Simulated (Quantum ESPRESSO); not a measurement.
# Projected density of states of magnetic GdIn3

Wanted: the exchange-split electronic structure of GdIn3.

Main program and level: Quantum ESPRESSO 7.5; PBE with U = 4.8 eV on Gd f (atomic projectors); plane waves with SSSP 1.3 efficiency PBE potentials, no spin-orbit coupling.

**1. Set-up**

The structure is cubic, space group Pm-3m (No. 221). The conventional cell has a = 4.639 Å, b = 4.639 Å, c = 4.639 Å, α = 90.00°, β = 90.00°, γ = 90.00°. Nearest to Gd lie 12 In at 3.28 Å. Nearest to In lie 4 Gd at 3.28 Å and 8 In at 3.28 Å. Nearest to In lie 8 In at 3.28 Å and 4 Gd at 3.28 Å. Farther neighbours are not listed.

The cell comes from Materials Project 2023-11-01, a database of computed structures, and need not be the stable phase.

**2. Ground-state run**

This state came out lowest in a comparison of starts that is told elsewhere.

Contents of pw.in:

```
&CONTROL
  calculation = 'scf'
  prefix = 'pwscf'
  outdir = './tmp'
  pseudo_dir = './pseudo'
  disk_io = 'low'
/
&SYSTEM
  ibrav = 0
  celldm(1) = 8
  nat = 8
  ntyp = 3
  ecutwfc = 50
  ecutrho = 400
  nbnd = 75
  occupations = 'smearing'
  smearing = 'fd'
  degauss = 0.00734986
  nspin = 2
  starting_magnetization(1) = 0.3889
  starting_magnetization(2) = -0.3889
  starting_magnetization(3) = 0
/
&ELECTRONS
  conv_thr = 1.6d-08
  electron_maxstep = 150
  mixing_beta = 0.3
/
ATOMIC_SPECIES
Gd1   157.2500 Gd.paw.z_18.atompaw.wentzcovitch.v1.2.upf
Gd2   157.2500 Gd.paw.z_18.atompaw.wentzcovitch.v1.2.upf
In    114.8180 In.pbe-dn-rrkjus_psl.0.2.2.UPF
CELL_PARAMETERS alat
   1.0958853136559    0.0000000000000    0.0000000000000
   0.0000000000000    2.1917706273118    0.0000000000000
   0.0000000000000    1.0958853136559    1.0958853136559
ATOMIC_POSITIONS crystal
Gd1     0.0000000000    0.0000000000    0.0000000000
Gd2     0.0000000000    0.5000000000    0.0000000000
In      0.5000000000    0.7500000000    0.5000000000
In      0.5000000000    0.2500000000    0.5000000000
In      0.0000000000    0.0000000000    0.5000000000
In      0.0000000000    0.5000000000    0.5000000000
In      0.5000000000    0.2500000000    0.0000000000
In      0.5000000000    0.7500000000    0.0000000000
K_POINTS automatic
6 3 6 0 0 0
HUBBARD {atomic}
U Gd1-4f 4.8000
U Gd2-4f 4.8000
```

Run with:

```sh
OMP_NUM_THREADS=1 mpirun -n 4 pw.x -nk 4 -in pw.in > pw.out
```

The program printed:

```text
Program PWSCF v.7.5 starts

     file Gd.paw.z_18.atompaw.wentzcovitch.v1.2.upf: wavefunction(s)  6S 0P 5D 0D 4F 0F renormalized
     file Gd.paw.z_18.atompaw.wentzcovitch.v1.2.upf: wavefunction(s)  6S 0P 5D 0D 4F 0F renormalized
     file In.pbe-dn-rrkjus_psl.0.2.2.UPF: wavefunction(s)  5S renormalized
     Message from routine setup:
     using ibrav=0 with symmetry is DISCOURAGED, use correct ibrav instead

     K-points division:     npool     =       4
     Subspace diagonalization in iterative solution of the eigenvalue problem:

     bravais-lattice index     =            0
     lattice parameter (alat)  =       8.0000  a.u.
     unit-cell volume          =    1347.7064 (a.u.)^3
     number of atoms/cell      =            8
     number of atomic types    =            3
     number of electrons       =       114.00
     number of Kohn-Sham states=           75
     kinetic-energy cutoff     =      50.0000  Ry
     charge density cutoff     =     400.0000  Ry
     scf convergence threshold =      1.6E-08
     mixing beta               =       0.3000
     number of iterations used =            8  plain     mixing
     Exchange-correlation= PBE
                           (   1   4   3   4   0   0   0)
     Hubbard projectors: atomic
     Hubbard parameters of DFT+U (Dudarev formulation) in eV:
     U(Gd1-4f) =  4.8000
     U(Gd2-4f) =  4.8000

     Internal variables: lda_plus_u =T, lda_plus_u_kind = 0

     Internal variables: orbital_resolved =F, hub_pot_fix =F, apply_U = F

     celldm(1)=   8.000000  celldm(2)=   0.000000  celldm(3)=   0.000000
     celldm(4)=   0.000000  celldm(5)=   0.000000  celldm(6)=   0.000000

     crystal axes: (cart. coord. in units of alat)
               a(1) = (   1.095885   0.000000   0.000000 )
               a(2) = (   0.000000   2.191771   0.000000 )
               a(3) = (   0.000000   1.095885   1.095885 )

     reciprocal axes: (cart. coord. in units 2 pi/alat)
               b(1) = (  0.912504  0.000000  0.000000 )
               b(2) = (  0.000000  0.456252 -0.456252 )
               b(3) = (  0.000000  0.000000  0.912504 )

     PseudoPot. # 1 for Gd read from file:
     Gd.paw.z_18.atompaw.wentzcovitch.v1.2.upf
     Pseudo is Projector augmented-wave + core cor, Zval = 18.0

     PseudoPot. # 2 for Gd read from file:
     Gd.paw.z_18.atompaw.wentzcovitch.v1.2.upf
     Pseudo is Projector augmented-wave + core cor, Zval = 18.0

     PseudoPot. # 3 for In read from file:
     In.pbe-dn-rrkjus_psl.0.2.2.UPF
     Pseudo is Ultrasoft + core correction, Zval = 13.0

     atomic species   valence    mass     pseudopotential
     Gd1              18.00   157.25000     Gd( 1.00)
     Gd2              18.00   157.25000     Gd( 1.00)
     In               13.00   114.81800     In( 1.00)

     Starting magnetic structure
     atomic species   magnetization
     Gd1             0.389
     Gd2            -0.389
     In              0.000

     16 Sym. Ops., with inversion, found

   Cartesian axes

     site n.     atom                  positions (alat units)
         1        Gd1    tau(   1) = (   0.0000000   0.0000000   0.0000000  )
         2        Gd2    tau(   2) = (   0.0000000   1.0958853   0.0000000  )
         3        In     tau(   3) = (   0.5479427   2.1917706   0.5479427  )
         4        In     tau(   4) = (   0.5479427   1.0958853   0.5479427  )
         5        In     tau(   5) = (   0.0000000   0.5479427   0.5479427  )
         6        In     tau(   6) = (   0.0000000   1.6438280   0.5479427  )
         7        In     tau(   7) = (   0.5479427   0.5479427   0.0000000  )
         8        In     tau(   8) = (   0.5479427   1.6438280   0.0000000  )

     number of k points=    24  Fermi-Dirac smearing, width (Ry)=  0.0073
                       cart. coord. in units 2pi/alat
        k(    1) = (   0.0000000   0.0000000   0.0000000), wk =   0.0092593
        k(    2) = (   0.0000000   0.0000000   0.1520840), wk =   0.0370370
        k(    3) = (   0.0000000   0.0000000   0.3041681), wk =   0.0370370
        k(    4) = (   0.0000000   0.0000000  -0.4562521), wk =   0.0092593
        k(    5) = (   0.0000000   0.1520840  -0.1520840), wk =   0.0370370
        [... 19 further k-points ...]

     Dense  grid:   182175 G-vectors     FFT dimensions: (  60, 120,  80)

     Smooth grid:    64423 G-vectors     FFT dimensions: (  40,  80,  60)

     Generating pointlists ...
     new r_m :   0.3196 (alat units)  2.5572 (a.u.) for type    1
     new r_m :   0.3196 (alat units)  2.5572 (a.u.) for type    2
     new r_m :   0.3196 (alat units)  2.5572 (a.u.) for type    3

     Initial potential from superposition of free atoms

     starting charge     113.9674, renormalised to     114.0000

     STARTING HUBBARD OCCUPATIONS:

     =================== HUBBARD OCCUPATIONS ===================
     ------------------------ ATOM    1 ------------------------
     Tr[ns(  1)] (up, down, total) =   7.00000  0.00000  7.00000
     Atomic magnetic moment for atom   1 =   7.00000
     [... lines left out ...]
     ------------------------ ATOM    2 ------------------------
     Tr[ns(  2)] (up, down, total) =   0.00000  7.00000  7.00000
     Atomic magnetic moment for atom   2 =  -7.00000
     [... lines left out ...]
     Number of occupied Hubbard levels =   14.0000

     Atomic wfc used for Hubbard projectors are NOT orthogonalized

     Starting wfcs are  118 randomized atomic wfcs
     Checking if some PAW data can be deallocated...

     Self-consistent Calculation

     iteration #  1     ecut=    50.00 Ry     beta= 0.30
     Davidson diagonalization with overlap
     ethr =  1.00E-02,  avg # of iterations =  2.0

     =================== HUBBARD OCCUPATIONS ===================
     ------------------------ ATOM    1 ------------------------
     Tr[ns(  1)] (up, down, total) =   7.00949  0.08134  7.09083
     Atomic magnetic moment for atom   1 =   6.92814
     [... lines left out ...]
     ------------------------ ATOM    2 ------------------------
     Tr[ns(  2)] (up, down, total) =   0.05486  7.00916  7.06402
     Atomic magnetic moment for atom   2 =  -6.95430
     [... lines left out ...]
     Number of occupied Hubbard levels =   14.1549

     Threshold (ethr) on eigenvalues was too large:
     Diagonalizing with lowered threshold

     Davidson diagonalization with overlap
     ethr =  5.33E-04,  avg # of iterations =  4.0

     total energy              =   -2237.02652369 Ry
     estimated scf accuracy    <       0.62452050 Ry

     total magnetization       =    -0.01 Bohr mag/cell
     absolute magnetization    =    15.87 Bohr mag/cell

     iteration #  2     ecut=    50.00 Ry     beta= 0.30
     Davidson diagonalization with overlap
     ethr =  5.48E-04,  avg # of iterations =  2.2

     total energy              =   -2237.22559027 Ry
     estimated scf accuracy    <       0.26884273 Ry

     total magnetization       =    -0.01 Bohr mag/cell
     absolute magnetization    =    15.57 Bohr mag/cell

     [... further iterations left out ...]

     iteration # 11     ecut=    50.00 Ry     beta= 0.30
     Davidson diagonalization with overlap
     ethr =  4.26E-10,  avg # of iterations =  4.4

     total energy              =   -2237.30023538 Ry
     estimated scf accuracy    <       0.00000014 Ry

     total magnetization       =    -0.00 Bohr mag/cell
     absolute magnetization    =    14.91 Bohr mag/cell

     iteration # 12     ecut=    50.00 Ry     beta= 0.30
     Davidson diagonalization with overlap
     ethr =  1.25E-10,  avg # of iterations =  5.4

     Magnetic moment per site  (integrated on atomic sphere of radius R)
     atom   1 (R=0.320)  charge= 16.0567  magn=  7.1870
     atom   2 (R=0.320)  charge= 16.0567  magn= -7.1870
     atom   3 (R=0.320)  charge= 11.8639  magn=  0.0000
     atom   4 (R=0.320)  charge= 11.8639  magn=  0.0000
     atom   5 (R=0.320)  charge= 11.8625  magn= -0.0000
     atom   6 (R=0.320)  charge= 11.8625  magn= -0.0000
     atom   7 (R=0.320)  charge= 11.8639  magn=  0.0000
     atom   8 (R=0.320)  charge= 11.8639  magn=  0.0000

     End of self-consistent calculation

     =================== HUBBARD OCCUPATIONS ===================
     ------------------------ ATOM    1 ------------------------
     Tr[ns(  1)] (up, down, total) =   7.01046  0.02459  7.03506
     Atomic magnetic moment for atom   1 =   6.98587
     [... lines left out ...]
     ------------------------ ATOM    2 ------------------------
     Tr[ns(  2)] (up, down, total) =   0.02459  7.01046  7.03505
     Atomic magnetic moment for atom   2 =  -6.98588
     [... lines left out ...]
     Number of occupied Hubbard levels =   14.0701

     [... lines left out ...]
     the Fermi energy is    12.2384 ev

!    total energy              =   -2237.30023559 Ry
     estimated scf accuracy    <       0.00000001 Ry
     smearing contrib. (-TS)   =      -0.00774170 Ry
     internal energy E=F+TS    =   -2237.29249389 Ry

     The total energy is F=E-TS. E is the sum of the following terms:
     one-electron contribution =    -427.28931837 Ry
     hartree contribution      =     313.66907543 Ry
     xc contribution           =    -333.35497336 Ry
     ewald contribution        =    -859.19831706 Ry
     Hubbard energy            =       0.00494491 Ry
     one-center paw contrib.   =    -931.12390544 Ry

     total magnetization       =     0.00 Bohr mag/cell
     absolute magnetization    =    14.91 Bohr mag/cell

     convergence has been achieved in  12 iterations

=------------------------------------------------------------------------------=
   JOB DONE.
=------------------------------------------------------------------------------=
```

The job ended after 4.6 min (4 MPI ranks of Intel Xeon Platinum 8375C at 2.90GHz (Ice Lake), shared host; peak memory 2.9 GiB; 18 min of CPU time).

Spin moment in the atom's sphere by atom:

| atom | spin moment in the atom's sphere (μB) |
| --- | --- |
| Gd1 | 7.19 |
| Gd2 | -7.19 |
| In3 | 0.00 |
| In4 | 0.00 |
| In5 | 0.00 |
| In6 | 0.00 |
| In7 | 0.00 |
| In8 | 0.00 |

Numbers from this step:

```yaml
smearing_term_ts: 0.1053 eV
magnetization: 0 μB
absolute_magnetization: 14.91 μB
final_state: antiferromagnetic
```

[end of part 1 of 2]

[Logs and program files are shortened in this print: banners, set-up blocks, solver, clock and traceback lines can be left out without a mark of their own.]

[Logs are printed without paths, hosts, clocks, repeated set-up lines and the standing remarks that a program may print on its own settings, such as how far it seeks lower states.]

[Hosts, paths, dates, database ids (printed as entryN), source tags and the programs' standing remarks are cut or masked in the printed files.]

[Where a cell is said to come from a database of computed structures, the database is the Materials Project.]
